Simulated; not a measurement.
# Magnetic state of NiH2O2 from several starts, part 2 of 2

Does NiH2O2 prefer parallel or opposed moments?

Plane-wave spin-polarised DFT; first run at PBEsol with U = 4.8 eV on Ni d; each input names its own settings.

So far. Step 3 (Order 2, typed as antiferro q=(0,1/2,1/2) +−): The run ends antiferromagnetic, with moments up to 1.67 μB, 0.722 meV an atom below the first run in free energy. Step 4 (Run 3 (antiferro q=(0,1/2,0) +−)): The run ends antiferromagnetic, with moments up to 1.67 μB, 0.905 meV an atom below the first run in free energy.

**5. Run 4 (antiferro q=(0,0,1/2) +−)**

Level of this step: PBEsol with U = 4.8 eV on Ni d; plane-wave spin-polarised DFT, collinear, default PAW files, self-consistent single point.

To compare like with like, the orbital state of the lowest run so far is carried over.

The cell is doubled to 10 atoms to hold this order.

This run holds the same structure in another cell (b 6.254 → 3.127 Å, c 4.606 → 9.212 Å).

input.yaml

```yaml
crystal:
  lattice:
    - [3.1268, 0.0, 0.0]
    - [-1.5634, 2.7078882326, 0.0]
    - [0.0, 0.0, 9.212]
  atoms:
    - { symbol: Ni, position: [0.0, 0.0, 0.0], spin: 2.0 }
    - { symbol: Ni, position: [0.0, 0.0, 0.5], spin: -2.0 }
    - { symbol: H, position: [0.3333333333, 0.6666666667, 0.22685] }
    - { symbol: H, position: [0.3333333333, 0.6666666667, 0.72685] }
    - { symbol: H, position: [0.6666666667, 0.3333333333, 0.27315] }
    - { symbol: H, position: [0.6666666667, 0.3333333333, 0.77315] }
    - { symbol: O, position: [0.3333333333, 0.6666666667, 0.10765] }
    - { symbol: O, position: [0.3333333333, 0.6666666667, 0.60765] }
    - { symbol: O, position: [0.6666666667, 0.3333333333, 0.39235] }
    - { symbol: O, position: [0.6666666667, 0.3333333333, 0.89235] }
magnetization:
  spin_polarized: true
kpoints:
  mp_grid: { grid: [10, 10, 3] }
hamiltonian:
  xc: pbesol
  hubbard:
    occupation_matrices:
      a0_more:
        matrix:
          - [0.9965, 0.0, 0.0001, 0.0, 0.0]
          - [0.0, 0.9975, 0.0, 0.0, -0.001]
          - [0.0001, 0.0, 0.9974, -0.0011, 0.0]
          - [0.0, 0.0, -0.0011, 0.9957, 0.0]
          - [0.0, -0.001, 0.0, 0.0, 0.9959]
      a0_less:
        matrix:
          - [0.9939, 0.0, -0.0005, -0.0003, 0.0]
          - [0.0, 0.4744, 0.0, 0.0, -0.3983]
          - [-0.0005, 0.0, 0.4783, -0.3977, 0.0]
          - [-0.0003, 0.0, -0.3977, 0.6897, 0.0]
          - [0.0, -0.3983, 0.0, 0.0, 0.6915]
    sites:
      - { site: 0, l: d, u_eff: 4.8, starting_ns: [{ spin: up, occupation_matrix: a0_more }, { spin: down, occupation_matrix: a0_less }] }
      - { site: 1, l: d, u_eff: 4.8, starting_ns: [{ spin: up, occupation_matrix: a0_less }, { spin: down, occupation_matrix: a0_more }] }
    projectors: ortho-atomic
scf:
  occupations: { method: fermi_dirac, width: 0.1 }
  lower_state_search: "off"
checkpoint:
  write: ground.run
  compress: false
  write_wavefunctions: false
  write_every: 100000
```

Command:

```sh
$ dft run input.yaml --threads 4 --pin off --max-ram 8192MiB --backend cpu --events-out ev --progress --plain --runs-dir out
```

Numbers of over 12 decimals in the logs are rounded to 6 here.

What it wrote:

```text
[...]
Free energy (F): -13911.424691 eV
[...]
Internal energy: -13911.424689 eV  (E = F + TS)
E sigma→0 (E₀):  -13911.424690 eV
Entropy (-TS):   -0.000002 eV (-0.000 meV/atom)
Fermi energy:    7.897985 eV
[...]
--- Specified on-site occupations, and those of the state reported ---
  electrons in the specified blocks: 16.6216 specified, 16.6199 found
[...]
Occupation matrices written to <dir>
[key lines of the parts left out:]
SCF converged after 14 iterations
Magnetization: 0.0000 μB (32.0000 up, 32.0000 down)
```

It took 6.2 s on 4 threads of Arm Neoverse V1, shared host; peak memory 0.83 GiB; 24 s of CPU time.

The run ends antiferromagnetic, with moments up to 1.67 μB, 0.526 meV an atom below the first run in free energy.

**6. Run 5 (antiferro q=(0,1/2,1/2) +−)**

The same order again, its shells started from the orbital state of the lowest run.

input.yaml, the sections that differ from step 5:

```yaml
crystal:
  lattice:
    - [3.1268, 0.0, 0.0]
    - [-3.1268, 5.4157764652, 0.0]
    - [-1.5634, 2.7078882326, 4.606]
  atoms:
    - { symbol: Ni, position: [0.0, 0.0, 0.0], spin: 2.0 }
    - { symbol: Ni, position: [0.0, 0.5, 0.0], spin: -2.0 }
    - { symbol: H, position: [0.3333333333, 0.1064833333, 0.4537] }
    - { symbol: H, position: [0.3333333333, 0.6064833333, 0.4537] }
    - { symbol: H, position: [0.6666666667, 0.8935166666, 0.5463] }
    - { symbol: H, position: [0.6666666667, 0.3935166666, 0.5463] }
    - { symbol: O, position: [0.3333333333, 0.2256833334, 0.2153] }
    - { symbol: O, position: [0.3333333333, 0.7256833333, 0.2153] }
    - { symbol: O, position: [0.6666666667, 0.7743166666, 0.7847] }
    - { symbol: O, position: [0.6666666667, 0.2743166666, 0.7847] }
kpoints:
  mp_grid: { grid: [12, 6, 12] }
# magnetization, hamiltonian, scf, checkpoint: as in step 5
```

What it wrote:

```text
[...]
Crystal: 10 atoms, lattice volume = 77.998 Å³
Basis set: ecut = 420 eV, 1531 PW (Γ)
Bands: 44, of which v1, the nominal top of the filled ones, is band 32 counted from 1 (31 counted from 0)
Symmetry: 4 space group operations
[...]
k-points: 242 of 864
[...]
Starting moments: Σ|m| = 4 μB on 2 of 10 sites
[...]
Free energy (F): -13911.426645 eV
[...]
Internal energy: -13911.426643 eV  (E = F + TS)
E sigma→0 (E₀):  -13911.426644 eV
Entropy (-TS):   -0.000001 eV (-0.000 meV/atom)
Fermi energy:    7.918808 eV
[...]
--- Specified on-site occupations, and those of the state reported ---
  electrons in the specified blocks: 16.6216 specified, 16.6213 found
[...]
Occupation matrices written to <dir>
[key lines of the parts left out:]
SCF converged after 14 iterations
Magnetization: 0.0000 μB (32.0000 up, 32.0000 down)
```

Run time: 30 s. Hardware: 4 threads; peak memory 1.6 GiB.

The run ends antiferromagnetic, with moments up to 1.67 μB, 0.722 meV an atom below the first run in free energy.

It ends on the same state as the earlier run of this order.

**7. Order 6, typed as ferro +**

The same order again, its shells started from the orbital state of the lowest run.

input.yaml

```yaml
crystal:
  lattice:
    - [3.1268, 0.0, 0.0]
    - [-1.5634, 2.7078882326, 0.0]
    - [0.0, 0.0, 4.606]
  atoms:
    - { symbol: Ni, position: [0.0, 0.0, 0.0], spin: 2.0 }
    - { symbol: H, position: [0.3333333333, 0.6666666667, 0.4537] }
    - { symbol: H, position: [0.6666666667, 0.3333333333, 0.5463] }
    - { symbol: O, position: [0.3333333333, 0.6666666667, 0.2153] }
    - { symbol: O, position: [0.6666666667, 0.3333333333, 0.7847] }
magnetization:
  spin_polarized: true
kpoints:
  mp_grid: { grid: [10, 10, 6] }
hamiltonian:
  xc: pbesol
  hubbard:
    occupation_matrices:
      a0_more:
        matrix:
          - [0.9965, 0.0, 0.0001, 0.0, 0.0]
          - [0.0, 0.9975, 0.0, 0.0, -0.001]
          - [0.0001, 0.0, 0.9974, -0.0011, 0.0]
          - [0.0, 0.0, -0.0011, 0.9957, 0.0]
          - [0.0, -0.001, 0.0, 0.0, 0.9959]
      a0_less:
        matrix:
          - [0.9939, 0.0, -0.0005, -0.0003, 0.0]
          - [0.0, 0.4744, 0.0, 0.0, -0.3983]
          - [-0.0005, 0.0, 0.4783, -0.3977, 0.0]
          - [-0.0003, 0.0, -0.3977, 0.6897, 0.0]
          - [0.0, -0.3983, 0.0, 0.0, 0.6915]
    sites:
      - { site: 0, l: d, u_eff: 4.8, starting_ns: [{ spin: up, occupation_matrix: a0_more }, { spin: down, occupation_matrix: a0_less }] }
    projectors: ortho-atomic
scf:
  occupations: { method: fermi_dirac, width: 0.1 }
  lower_state_search: "off"
checkpoint:
  write: ground.run
  compress: false
  write_wavefunctions: false
  write_every: 100000
```

What it wrote:

```text
[...]
Crystal: 5 atoms, lattice volume = 38.999 Å³
Basis set: ecut = 420 eV, 759 PW (Γ)
Bands: 22, of which v1, the nominal top of the filled ones, is band 16 counted from 1 (15 counted from 0)
Symmetry: 4 space group operations
k-points: 172 of 600
[...]
Starting moments: Σ|m| = 2 μB on 1 of 5 sites
[...]
Free energy (F): -6955.709713 eV
[...]
Internal energy: -6955.709712 eV  (E = F + TS)
E sigma→0 (E₀):  -6955.709712 eV
Entropy (-TS):   -0.000001 eV (-0.000 meV/atom)
Fermi energy:    7.893249 eV
[...]
--- Specified on-site occupations, and those of the state reported ---
  electrons in the specified blocks: 8.3108 specified, 8.3092 found
[...]
Occupation matrices written to <dir>
[key lines of the parts left out:]
SCF converged after 15 iterations
Magnetization: 2.0000 μB (17.0000 up, 15.0000 down)
```

The job ended after 5.6 s (4 threads; peak memory 0.63 GiB; 21 s of CPU time).

The run ends ferromagnetic, with moments up to 1.67 μB.

It ends on the same state as the earlier run of this order.

**8. Energies of the orders**

Lowest of the starts tried; no proof of the ground state. Ranking, by row:

```
               typed order        final state  order kept  energy over the lowest (meV an atom)  energy (meV a magnetic atom)  largest moment (μB)  net moment (μB a cell)  atoms
  antiferro q=(0,1/2,0) +-  antiferromagnetic         yes                                     0                             0                1.669                       0     10
antiferro q=(0,1/2,1/2) +-  antiferromagnetic         yes                                 0.183                         0.917                 1.67                       0     10
  antiferro q=(0,0,1/2) +-  antiferromagnetic         yes                                 0.379                         1.894                1.673                       0     10
                   ferro +      ferromagnetic         yes                                 0.905                         4.526                1.675                       2      5
```

**9. Against a Heisenberg model**

Couplings from a run on the lowest state (constrained moments), the nearest shells, then any above a tenth of the largest J:

```
 pair  distance (Å)  mean J (meV)  range within the shell (meV)
Ni–Ni          3.13        -0.458                          0.22
Ni–Ni          4.61       0.00486                             0
Ni–Ni          5.42        0.0222                             0
Ni–Ni          5.57       -0.0115                             0
Ni–Ni          6.25        -0.318                         0.019
Ni–Ni          7.11       -0.0994                          0.19
Ni–Ni          7.77      -0.00148                             0
Ni–Ni          8.27       -3.9e-4                             0
```

With E = −Σ J e·e over ordered pairs, summed pair by pair out to 11.27 Å, the orders cost (meV a magnetic atom):

```
               typed order  self-consistent  from the couplings
  antiferro q=(0,1/2,0) +-              0.0                 0.0
antiferro q=(0,1/2,1/2) +-              0.9                 0.9
  antiferro q=(0,0,1/2) +-              1.9                 3.2
                   ferro +              4.5                 5.9
```

**10. What came out**

- lowest state found: antiferromagnetic (typed antiferro q=(0,1/2,0) +−)
- largest site moment in that state: 1.67 μB
- net moment a cell in that state: 0 μB
- next state: antiferromagnetic, 0.917 meV a magnetic atom higher

**Reading.** Of the runs that finished, the antiferromagnetic state from the start «antiferro q=(0,1/2,0) +−» lies lowest, with moments up to 1.67 μB, 0.92 meV a magnetic atom below the next, another antiferromagnetic state. The two lowest states lie so close that the mesh, the functional or spin–orbit coupling could swap them. The moments on Ni change by no more than 1 % between the orders, so they keep their size. A coupling run on the lowest state with moments reads a negative rotation (-7.1 meV a cell at q = (0.33, -0.33, -0.50) of its cell, a point of a coarse mesh), so another order, collinear or not, may lie lower; for orders in the ranking the self-consistent energies outweigh this reading. The couplings rank the orders as the self-consistent runs do; the largest miss is 1.38 meV, on an order at 4.53 meV.

**Limits.** The k meshes of the cells are not all equivalent, which blurs small differences. Only 4 distinct collinear end states were compared; further patterns, canted and longer-period orders are not in the ranking. The cell is a database entry; whether it is the phase that this substance takes at low temperature was not checked, so the results belong to this structure alone. The program's own search for lower states was off in the run that this rests on.

[Logs and program files are shortened in this print: banners, set-up blocks, solver, clock and traceback lines can be left out without a mark of their own.]

[Logs are printed without paths, hosts, clocks, repeated set-up lines and the standing remarks that a program may print on its own settings, such as how far it seeks lower states.]

[Hosts, paths, dates, database ids (printed as entryN), source tags and the programs' standing remarks are cut or masked in the printed files.]

[Where a cell is said to come from a database of computed structures, the database is the Materials Project.]
